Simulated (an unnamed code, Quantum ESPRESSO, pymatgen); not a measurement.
# Ba2CaMoO6: relaxed cells against the measured structure, part 2 of 2

The experiment: a structure determination of Ba2CaMoO6 (doi:10.1016/j.jssc.2011.11.007, 2012; from the Crystallography Open Database) gives coordinates of symmetry Fm-3m and, in the standard setting, a = 8.3801 Å; the temperature isn't stated. No second independent entry passed a screen for date, conditions and known doubts. An edge of 8.37823 Å at 300 K is reported in arxiv:2011.00103. The calculations give a static lattice, without the thermal and zero-point expansion that the measured cell holds, so a cell somewhat smaller than measured can be the better one. How near does each level of theory come, and at what cost?

Plane-wave DFT relaxations.

So far, conv a (Å): step 2 (PBEsol, the base run) 8.34; step 3 (LDA) 8.25.

## (5) r2SCAN

Level of this step: DFT, r2SCAN, plane waves, PAW files of the set soft_1, scalar-relativistic, no spin, cell and ions relaxed at zero pressure, no thermal or zero-point expansion; PAW set soft_1 (unnamed code).

One rung up, r2SCAN tells covalent, metallic and weak bonds apart. The cutoff is 500 eV.

File input.yaml:

```yaml
crystal:
  lattice:
    - [0.0, 4.1900565, 4.1900565]
    - [4.1900565, 0.0, 4.1900565]
    - [4.1900565, 4.1900565, 0.0]
  atoms:
    - { symbol: Ba, position: [0.25, 0.25, 0.25] }
    - { symbol: Ba, position: [0.75, 0.75, 0.75] }
    - { symbol: Ca, position: [0.0, 0.0, 0.0] }
    - { symbol: Mo, position: [0.5, 0.5, 0.5] }
    - { symbol: O, position: [0.72814, 0.27186, 0.27186] }
    - { symbol: O, position: [0.27186, 0.72814, 0.27186] }
    - { symbol: O, position: [0.27186, 0.72814, 0.72814] }
    - { symbol: O, position: [0.72814, 0.27186, 0.72814] }
    - { symbol: O, position: [0.27186, 0.27186, 0.72814] }
    - { symbol: O, position: [0.72814, 0.72814, 0.27186] }
kpoints:
  mp_grid: { grid: [6, 6, 6] }
scf:
  occupations: { method: fermi_dirac, width: 0.05 }
hamiltonian:
  xc: r2scan
  pseudopotentials: { kind: paw, paw: { folder: soft_1 } }
relax:
  f_tol: 0.01
  max_steps: 60
  cell: { stress_tol: 0.02 }
output:
  forces: true
  stress: true
```

Started as:

```
dft run input.yaml --threads 4 --pin off --max-ram 16384MiB --backend cpu --events-out ev --progress --plain --runs-dir out
```

Numbers of over 12 decimals in the logs are rounded to 6 here.

Log:

```text
[...]
Crystal: 10 atoms, lattice volume = 147.126 Å³
Basis set: ecut = 500 eV, 3719 PW (Γ), exchange–correlation on 180×180×180 points (64 copies of the dense FFT grid, shifted against one another)
Bands: 50, of which v1, the nominal top of the filled ones, is band 40 counted from 1 (39 counted from 0)
Symmetry: 48 space group operations
[...]
k-points: 16 of 216
[...]
- { symbol: Ca, position: [0, 0, 0] }
    - { symbol: Mo, position: [0.500000, 0.500000, 0.500000] }
    - { symbol: O, position: [0.728791, 0.271209, 0.271209] }
    - { symbol: O, position: [0.271209, 0.728791, 0.271209] }
    - { symbol: O, position: [0.271209, 0.728791, 0.728791] }
    - { symbol: O, position: [0.728791, 0.271209, 0.728791] }
    - { symbol: O, position: [0.271209, 0.271209, 0.728791] }
    - { symbol: O, position: [0.728791, 0.728791, 0.271209] }
[key lines of the parts left out:]
SCF converged after 6 iterations
Free energy (F): -22143.874066 eV
Fermi energy:    10.072759 eV
P = ⅓ Tr σ = 0.0166 GPa (0.166 kbar)
```

It took 19 s on 4 threads of Arm Neoverse V1, shared host; peak memory 0.99 GiB.

The PAW files were generated with PBE; the program regenerates their frozen core for this functional.

Conventional cell: a = 8.3905 Å (+0.12 %); volume 14.768 Å³ an atom.

r2SCAN: volume error +0.4 %, against -1.6 % for PBEsol; the edges move by 0.65 % at most.

## (6) PBEsol (QE, GBRV)

PBEsol is run once more in Quantum ESPRESSO, as an independent check.

File pw.in:

```
&control
  calculation = 'vc-relax'
  pseudo_dir = './'
  outdir = './tmp'
  disk_io = 'none'
  tstress = .true.
  tprnfor = .true.
  forc_conv_thr = 3.89e-04
  etot_conv_thr = 1.0e-4
  nstep = 60
/
&system
  ibrav = 0
  nat = 10
  ntyp = 4
  ecutwfc = 40
  ecutrho = 240
  occupations = 'smearing'
  smearing = 'fd'
  degauss = 0.00367
/
&electrons
  conv_thr = 5.0e-08
  mixing_beta = 0.4
  electron_maxstep = 120
/
&ions
/
&cell
  press_conv_thr = 0.15
/
ATOMIC_SPECIES
  Ba 137.327 ba_pbesol_v1.uspp.F.UPF
  Ca 40.078 ca_pbesol_v1.uspp.F.UPF
  Mo 95.950 mo_pbesol_v1.uspp.F.UPF
  O 15.999 o_pbesol_v1.2.uspp.F.UPF
CELL_PARAMETERS angstrom
  0.00000000 4.19005650 4.19005650
  4.19005650 0.00000000 4.19005650
  4.19005650 4.19005650 0.00000000
ATOMIC_POSITIONS crystal
  Ba 0.25000000 0.25000000 0.25000000
  Ba 0.75000000 0.75000000 0.75000000
  Ca 0.00000000 0.00000000 0.00000000
  Mo 0.50000000 0.50000000 0.50000000
  O 0.72814000 0.27186000 0.27186000
  O 0.27186000 0.72814000 0.27186000
  O 0.27186000 0.72814000 0.72814000
  O 0.72814000 0.27186000 0.72814000
  O 0.27186000 0.27186000 0.72814000
  O 0.72814000 0.72814000 0.27186000
K_POINTS automatic
  6 6 6 0 0 0
```

Started as:

```
OMP_NUM_THREADS=1 mpirun -n 4 pw.x -nk 4 -in pw.in > pw.x.log
```

Log:

```text
Program PWSCF v.7.5 starts

     This program is part of the open-source Quantum ESPRESSO suite
     for quantum simulation of materials; please cite
         "P. Giannozzi et al., J. Phys.:Condens. Matter 21 395502 (2009);
         "P. Giannozzi et al., J. Phys.:Condens. Matter 29 465901 (2017);
         "P. Giannozzi et al., J. Chem. Phys. 152 154105 (2020);
          URL
     in publications or presentations arising from this work. More details at

[...]
0.00000000  -0.00000152  -0.00000000            0.00       -0.22       -0.00
  -0.00000000   0.00000000  -0.00000152           -0.00        0.00       -0.22

     Message from routine punch:
     Nothing written, as per user request (disk_io='none')

     [... timings left out ...]
=------------------------------------------------------------------------------=
   JOB DONE.
=------------------------------------------------------------------------------=
[key lines of the parts left out:]
!    total energy              =    -549.05368014 Ry
the Fermi energy is    10.3953 ev
convergence has been achieved in  12 iterations
```

Conventional cell: a = 8.3481 Å (-0.38 %); volume 14.545 Å³ an atom.

PBEsol (QE, GBRV): volume error -1.1 %, against -1.6 % for PBEsol; the edges move by 0.15 % at most.

## (7) r2SCAN+rVV10

Semilocal functionals miss long-range dispersion, so an attractive term is added, which should shrink the cell. rVV10 is a nonlocal functional of the density, not a sum over atom pairs. The cutoff is 500 eV.

input.yaml: that of step 5 with these lines changed.

```diff
@@ -23,2 +23,3 @@
   pseudopotentials: { kind: paw, paw: { folder: soft_1 } }
+  dispersion: rvv10
 relax:
```

Started as:

```
dft run input.yaml --threads 4 --pin off --max-ram 16384MiB --backend cpu --events-out ev --progress --plain --runs-dir out
```

Log:

```text
[...]
Crystal: 10 atoms, lattice volume = 147.126 Å³
Basis set: ecut = 500 eV, 3719 PW (Γ), exchange–correlation on 200×200×200 points (64 copies of the dense FFT grid, shifted against one another)
Bands: 50, of which v1, the nominal top of the filled ones, is band 40 counted from 1 (39 counted from 0)
Symmetry: 48 space group operations
[...]
k-points: 16 of 216
[...]
- { symbol: Ba, position: [0.75, 0.75, 0.75] }
    - { symbol: Ca, position: [0, 0, 0] }
    - { symbol: Mo, position: [0.5, 0.5, 0.5] }
    - { symbol: O, position: [0.729265, 0.270735, 0.270735] }
    - { symbol: O, position: [0.270735, 0.729265, 0.270735] }
    - { symbol: O, position: [0.270735, 0.729265, 0.729265] }
    - { symbol: O, position: [0.729265, 0.270735, 0.729265] }
    - { symbol: O, position: [0.270735, 0.270735, 0.729265] }
    - { symbol: O, position: [0.729265, 0.729265, 0.270735] }
[key lines of the parts left out:]
SCF converged after 5 iterations
Free energy (F): -22135.846523 eV
Fermi energy:    10.185740 eV
P = ⅓ Tr σ = 0.0066 GPa (0.066 kbar)
```

Elapsed: 34 s, on 4 threads; peak memory 1.2 GiB; 2.1 min of CPU time.

Conventional cell: a = 8.3596 Å (-0.24 %); volume 14.605 Å³ an atom.

r2SCAN+rVV10: volume error -0.7 %, against +0.4 % for r2SCAN; the edges move by 0.37 % at most.

## (8) PBEsol-D3(BJ)

A dispersion term is added to PBEsol, to see how much it pulls the cell in.

input.yaml: that of step 7 with these lines changed.

```diff
@@ -21,5 +21,5 @@
 hamiltonian:
-  xc: r2scan
-  pseudopotentials: { kind: paw, paw: { folder: soft_1 } }
-  dispersion: rvv10
+  xc: pbesol
+  pseudopotentials: { kind: paw, paw: { folder: soft_1 }, xc_functional: pbe }
+  dispersion: d3bj
 relax:
```

Log:

```text
[...]
Crystal: 10 atoms, lattice volume = 147.126 Å³
Basis set: ecut = 420 eV, 2891 PW (Γ), exchange–correlation on 80×80×80 points (8 copies of the dense FFT grid, shifted against one another)
Bands: 50, of which v1, the nominal top of the filled ones, is band 40 counted from 1 (39 counted from 0)
Symmetry: 48 space group operations
[...]
k-points: 16 of 216
[...]
- { symbol: Ca, position: [1.5315119517836128e-19, -1.0592822897764288e-19, 0] }
    - { symbol: Mo, position: [0.5, 0.5, 0.5] }
    - { symbol: O, position: [0.730633, 0.269367, 0.269367] }
    - { symbol: O, position: [0.269367, 0.730633, 0.269367] }
    - { symbol: O, position: [0.269367, 0.730633, 0.730633] }
    - { symbol: O, position: [0.730633, 0.269367, 0.730633] }
    - { symbol: O, position: [0.269367, 0.269367, 0.730633] }
    - { symbol: O, position: [0.730633, 0.730633, 0.269367] }
[key lines of the parts left out:]
SCF converged after 8 iterations
Free energy (F): -21796.685901 eV
Fermi energy:    10.591946 eV
P = ⅓ Tr σ = -0.0018 GPa (-0.018 kbar)
```

Wall time 20 s (4 threads); peak memory 0.59 GiB.

Conventional cell: a = 8.2752 Å (-1.25 %); volume 14.167 Å³ an atom.

PBEsol-D3(BJ): volume error -3.7 %, against -1.6 % for PBEsol; the edges move by 0.73 % at most.

## (9) Side by side

```csv
run,Δa (%),ΔV (%),largest atom shift from the start (Å),wall time
PBEsol,-0.53,-1.6,0.014,21 s
LDA,-1.53,-4.5,0.020,20 s
r2SCAN,+0.12,+0.4,0.005,19 s
"PBEsol (QE, GBRV)",-0.38,-1.1,0.013,–
r2SCAN+rVV10,-0.24,-0.7,0.009,34 s
PBEsol-D3(BJ),-1.25,-3.7,0.021,20 s
```

Shifts are changes of fractional coordinates times the final cell. The unnamed code times are on 4 threads of Arm Neoverse V1, shared host.

## (10) What came out

| Item | Value |
| --- | --- |
| measured volume | 14.713 Å³ an atom |
| range over the levels shown, base settings | -4.5 to +0.4 % |
| a, r2SCAN | 8.3905 Å (measured 8.3801 Å) |

In words: Among the levels shown here at base settings, second runs of a level in another program or with other potentials apart, nearest the measured volume is r2SCAN (+0.4 %) and furthest LDA (-4.5 %). Thermal and zero-point motion add to the measured volume, from a few tenths of a percent in stiff or open networks to a few percent in soft salts, soft metals and crystals of the lightest elements, and a static lattice lacks it, so the fair target lies somewhat below the measured value, by an amount that wasn't calculated. The order among levels that lie close together is therefore not settled, and convergence was looked at for the base level at most. PBEsol adds 3.0 points of volume to LDA, and both lie below the measurement. Dispersion changes the volume by -1.1 points in r2SCAN+rVV10 and -2.1 points in PBEsol-D3(BJ). PBEsol (QE, GBRV) lands +0.4 points from the PBEsol run in the unnamed code; its own cutoff and mesh weren't tested. Among the unnamed-code levels shown, wall times run from 19 s (r2SCAN) to 34 s (r2SCAN+rVV10); they depend on the number of relaxation steps and on a shared host as well as on the functional. The series held 15 more runs that this account leaves out, of which 6 used unsound settings on purpose. A further level at base settings is among them, so «nearest», «furthest» and the ranges hold for the levels shown alone.

[Logs are printed without paths, hosts, clocks, repeated set-up lines and the standing remarks that a program may print on its own settings, such as how far it seeks lower states.]

[Hosts, paths, dates, database ids (printed as entryN), source tags and the programs' standing remarks are cut or masked in the printed files.]

[Quantum ESPRESSO's closing line is left out.]
